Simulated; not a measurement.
# The substitutional impurity Sn_N in AlGaN2 (P3m1) at charge −1, part 3 of 3

Aim: the structure, spin and electronic states of Sn_N in AlGaN2 (P3m1) with charge −1. The model is a cell of 32 host atoms with 1 N taken out and 1 Sn put in.

Plane-wave PAW DFT, PBEsol; relaxation and single points of a defect supercell at fixed charge in a uniform background.

So far, integral of the absolute spin density (μB): step 3 (levels and charges at this geometry) 2.07.

## 6. Single point

Level of this step: plane-wave PAW DFT, PBEsol; single point of a charged defect supercell on the structure relaxed with PBEsol; PAW set soft_1.

Contents of qm1_M2.s4/input.yaml:

```yaml
crystal:
  checkpoint: "../qm1_M2.relax.run"
  host: checkpoint
total_charge: -1
basis:
  ecutwfc: 420
  xc_grid: 2
  ecutrho_ratio: 9
hamiltonian:
  xc: pbesol
  pseudopotentials: { kind: paw, paw: { folder: soft_1 }, xc_functional: pbe }
kpoints:
  mp_grid: { grid: [2, 2, 2], shift: [0.5, 0.5, 0.5] }
magnetization:
  spin_polarized: true
  initial_magnetization: 2
  spin_locking: { lock_magnetization: hard }
scf:
  occupations: { method: fixed }
  max_iter: 100
output:
  forces: true
  eigenvalues: true
  charged_corrections:
    epsilon: [5.11, 5.11, 5.28]
    static_epsilon: [9.1, 9.1, 10.27]
    defect_position: [0.5, 0.5, 0.313566]
checkpoint:
  write: "../qm1_M2.s4.run"
  compress: false
  write_wavefunctions: false
  write_every: 100000
```

Launch:

```sh
dft run input.yaml --threads 4 --pin off --max-ram 15073MiB --backend cpu --events-out ev --progress --plain --runs-dir out
```

Numbers of over 12 decimals in the logs are rounded to 6 here.

Output:

```text
[...]
Crystal: 32 atoms, lattice volume = 349.598 Å³
Basis set: ecut = 420 eV, 6779 PW (Γ), exchange–correlation on 128×128×216 points (8 copies of the dense FFT grid, shifted against one another)
Bands: 142, of which v1, the nominal top of the filled ones, is band 109 counted from 1 (108 counted from 0)
Symmetry: 1 space group operations
[...]
k-points: 4 of 8 (time reversal used)
[...]
Starting moments: Σ|m| = 2 μB on 3 of 32 sites
[...]
SCF iter   1: F=—  HF=-45792.462554 eV  |F-HF|=—  |Δ(HF+E_count)|=         —  Δρ=5.23e-2 (↑5.07e-2 ↓5.23e-2)  dr2=4.30e1  dr2_m=2.81e-1  M=2.000 μB ∫|m|=2.106 μB  β_m=0.30  ethr=3.10e-3  ⟨swp⟩=4.5  Hψ=3654  notcnv=0  defer=220
[...]
--- Forces (eV/Å), atoms counted from 1 ---
  atom   1  Al    -0.00121334    -0.00023494     0.00009606
  atom   2  Ga    -0.00456591    -0.00858160    -0.00082482
  [... 1 atom left out ...]
  atom   4  N     -0.00232636     0.00299641    -0.00212724
  [... 5 atoms left out ...]
  atom  10  Ga    -0.00567529     0.00240294     0.00283923
  [... 1 atom left out ...]
  atom  12  N      0.00426957     0.00050707    -0.00602586
  [... 2 atoms left out ...]
  atom  15  N      0.00554357    -0.00314883    -0.00547623
  [... 4 atoms left out ...]
  atom  20  N     -0.00135681    -0.00383371    -0.00719015
  [... 4 atoms left out ...]
  atom  25  Al    -0.00085981     0.00034713    -0.00682062
  atom  26  Ga     0.00646905     0.00742376    -0.00328262
  [... 1 atom left out ...]
  atom  28  Sn     0.00557145    -0.00130719     0.00305459
  atom  29  Al     0.00110752     0.00020136     0.00339996
  [... 3 atoms left out ...]
  max |Σ_I F_I| component: 4.67e-5 eV/Å
[...]
--- Band table (eV; the first three rows and the last of 8) ---
[...]
[... further k-points left out ...]
[key lines of the parts left out:]
SCF converged after 11 iterations
Magnetization: 2.0000 μB (110.0000 up, 108.0000 down)
Free energy (F): -45779.585586 eV
Fermi energy:    11.751462 (↑ 11.918911, ↓ 11.448185) eV
```

Elapsed: 17 s, on 4 threads of Intel Xeon Platinum 8375C at 2.90GHz (Ice Lake), shared host; peak memory 1.7 GiB; 64 s of CPU time.

The largest moments in the atoms' spheres: N4 0.23, N20 0.16, N12 0.16, Sn28 0.10, N3 0.07, N27 0.07 μB.

## 7. Single point

qm1_M2.s5/input.yaml, as its differences from qm1_M2.s4/input.yaml of step 6:

```diff
@@ -7,3 +7,3 @@
   xc_grid: 2
-  ecutrho_ratio: 9
+  precision: f64
 hamiltonian:
@@ -28,3 +28,3 @@
 checkpoint:
-  write: "../qm1_M2.s4.run"
+  write: "../qm1_M2.s5.run"
   compress: false
```

Output:

```text
[...]
Crystal: 32 atoms, lattice volume = 349.598 Å³
Basis set: ecut = 420 eV, 6779 PW (Γ), exchange–correlation on 90×90×144 points (8 copies of the dense FFT grid, shifted against one another)
Bands: 142, of which v1, the nominal top of the filled ones, is band 109 counted from 1 (108 counted from 0)
Symmetry: 1 space group operations
[...]
k-points: 4 of 8 (time reversal used)
[...]
Starting moments: Σ|m| = 2 μB on 3 of 32 sites
[...]
SCF iter   1: F=—  HF=-45792.462235 eV  |F-HF|=—  |Δ(HF+E_count)|=         —  Δρ=5.23e-2 (↑5.07e-2 ↓5.23e-2)  dr2=4.30e1  dr2_m=2.81e-1  M=2.000 μB ∫|m|=2.106 μB  β_m=0.30  ethr=3.10e-3  ⟨swp⟩=4.5  Hψ=3661  notcnv=0  defer=220
[...]
--- Forces (eV/Å), atoms counted from 1 ---
  atom   1  Al    -0.00121349    -0.00023468     0.00009746
  atom   2  Ga    -0.00456590    -0.00858352    -0.00082276
  [... 1 atom left out ...]
  atom   4  N     -0.00232608     0.00299631    -0.00212519
  [... 5 atoms left out ...]
  atom  10  Ga    -0.00567628     0.00240360     0.00284109
  [... 1 atom left out ...]
  atom  12  N      0.00426945     0.00050706    -0.00602427
  [... 2 atoms left out ...]
  atom  15  N      0.00554403    -0.00314921    -0.00547749
  [... 4 atoms left out ...]
  atom  20  N     -0.00135699    -0.00383361    -0.00718862
  [... 4 atoms left out ...]
  atom  25  Al    -0.00085994     0.00034724    -0.00682035
  atom  26  Ga     0.00647045     0.00742468    -0.00328064
  [... 1 atom left out ...]
  atom  28  Sn     0.00557118    -0.00130687     0.00305366
  atom  29  Al     0.00110757     0.00020176     0.00340198
  [... 3 atoms left out ...]
  max |Σ_I F_I| component: 4.64e-5 eV/Å
[...]
--- Band table (eV; the first three rows and the last of 8) ---
[...]
[... further k-points left out ...]
[key lines of the parts left out:]
SCF converged after 11 iterations
Magnetization: 2.0000 μB (110.0000 up, 108.0000 down)
Free energy (F): -45779.585658 eV
Fermi energy:    11.751461 (↑ 11.918911, ↓ 11.448185) eV
```

Elapsed: 22 s, on 4 threads; peak memory 1.2 GiB; 84 s of CPU time.

The largest moments in the atoms' spheres: N4 0.23, N20 0.16, N12 0.16, Sn28 0.10, N3 0.07, N27 0.07 μB.

## 8. A series in smearing width

qm1_M2.s0/input.yaml, as its differences from qm1_M2.s5/input.yaml of step 7:

```diff
@@ -7,3 +7,2 @@
   xc_grid: 2
-  precision: f64
 hamiltonian:
@@ -18,3 +17,3 @@
 scf:
-  occupations: { method: fixed }
+  occupations: { method: fermi_dirac, width: 0.2 }
   max_iter: 100
@@ -28,3 +27,3 @@
 checkpoint:
-  write: "../qm1_M2.s5.run"
+  write: "../qm1_M2.s0.run"
   compress: false
```

Single points on the same structure, on Intel Xeon Platinum 8375C at 2.90GHz (Ice Lake), shared host:

| setting | threads | energy less the last (eV) | largest force (eV/Å) | SCF cycles | time | peak memory (GiB) |
| --- | --- | --- | --- | --- | --- | --- |
| 0.2 | 4 | -0.1172 | 0.074 | 17 | 20 s | 1.4 |
| 0.05 | 4 | 0.0000 | 0.020 | 11 | 16 s | 1.4 |

From the caveats of place-levels on the PBEsol run of this state at a 2×2×2 shifted mesh, each cut to its opening words:

- charge −1 (2 μB): it parts from the run at its places by a charge that spreads by about 1.7 Å along one vector (0.9 Å or more is wide), by its potential at epsilon [5.11, 5.11, [...]
- charge −1 (2 μB): its moments differ from the host's by 1.6 Bohr magnetons in all (their sizes sum to 1.6), and by over 0.25 at 1 of the sites, 1 far from the defect: check that [...]
- charge −1 (2 μB): its displacements don't fall off away from the defect: farther atoms stand 0.065 Å off the host's places
- charge −1 (2 μB): its moments are held at its close (magnetization.spin_locking), by a field of 0.165 eV a Bohr magneton, and its energy and levels are of the state that this [...]
- charge −1 (2 μB): flagged: stability check not made

## 9. Results

```json
{"charge": "−1", "total moment": "2.00 μB, locked in the input", "energy over the lowest state of this charge, uncorrected": "0.41 eV", "energy gained in the first finished relaxation of this state as set up": "12.37 eV, from the randomly displaced start", "largest displacement from the ideal sites": "0.52 Å", "neighbours of Sn28": "Ga 2.36, Ga 2.36, Ga 2.36, Al 2.38, N 3.14, N 3.14, N 3.15, N 3.20, N 3.20 Å", "move of Sn28 off its site": "0.04 Å", "highest filled state at the first k-point": "spin up, spread over 12 of 32 atoms", "lowest empty state at the first k-point": "0.33 eV below it, spin down, spread over 7 of 32 atoms"}
```

In words: At charge −1 the cell relaxes by 12.37 eV from its start (a figure that depends in part on that start) in its first finished relaxation; after the last one (PBEsol) atoms stand up to 0.52 Å from the ideal sites; at the first k-point the highest filled state is spread over 12 of 32 atoms and the lowest empty one lies 0.33 eV below it. place-levels (PBEsol) holds charge −1 at 0 μB (lowest) and 2 μB (0.45 eV over the lowest), and puts (0/−1) at 2.82 eV (with band filling) above the valence top, with a gap of 2.82 eV. Another run of this charge, with another spin or start, lies 0.41 eV lower under PBEsol at a 2×2×2 shifted mesh, so this is not the ground state. The energy fell by 12.369 eV from the randomly displaced start; against the sites as typed, Al25 ends farthest off, by 0.52 Å, once the mean shift is taken out. Limits: the images are only 6.3 Å apart; PBEsol makes the gap too small and tends to spread out bound carriers; spin–orbit coupling, which can matter with heavy atoms, is left out.

[Logs are printed without paths, hosts, clocks, repeated set-up lines and the standing remarks that a program may print on its own settings, such as how far it seeks lower states.]

[Hosts, paths, dates, database ids (printed as entryN), source tags and the programs' standing remarks are cut or masked in the printed files.]

[A defect's name tells the site on which it was built; relaxed atoms can leave that site.]

[For some hosts the program warned that the k-mesh of the response run may be too coarse for force constants and the static dielectric constant; such warnings are not shown here.]
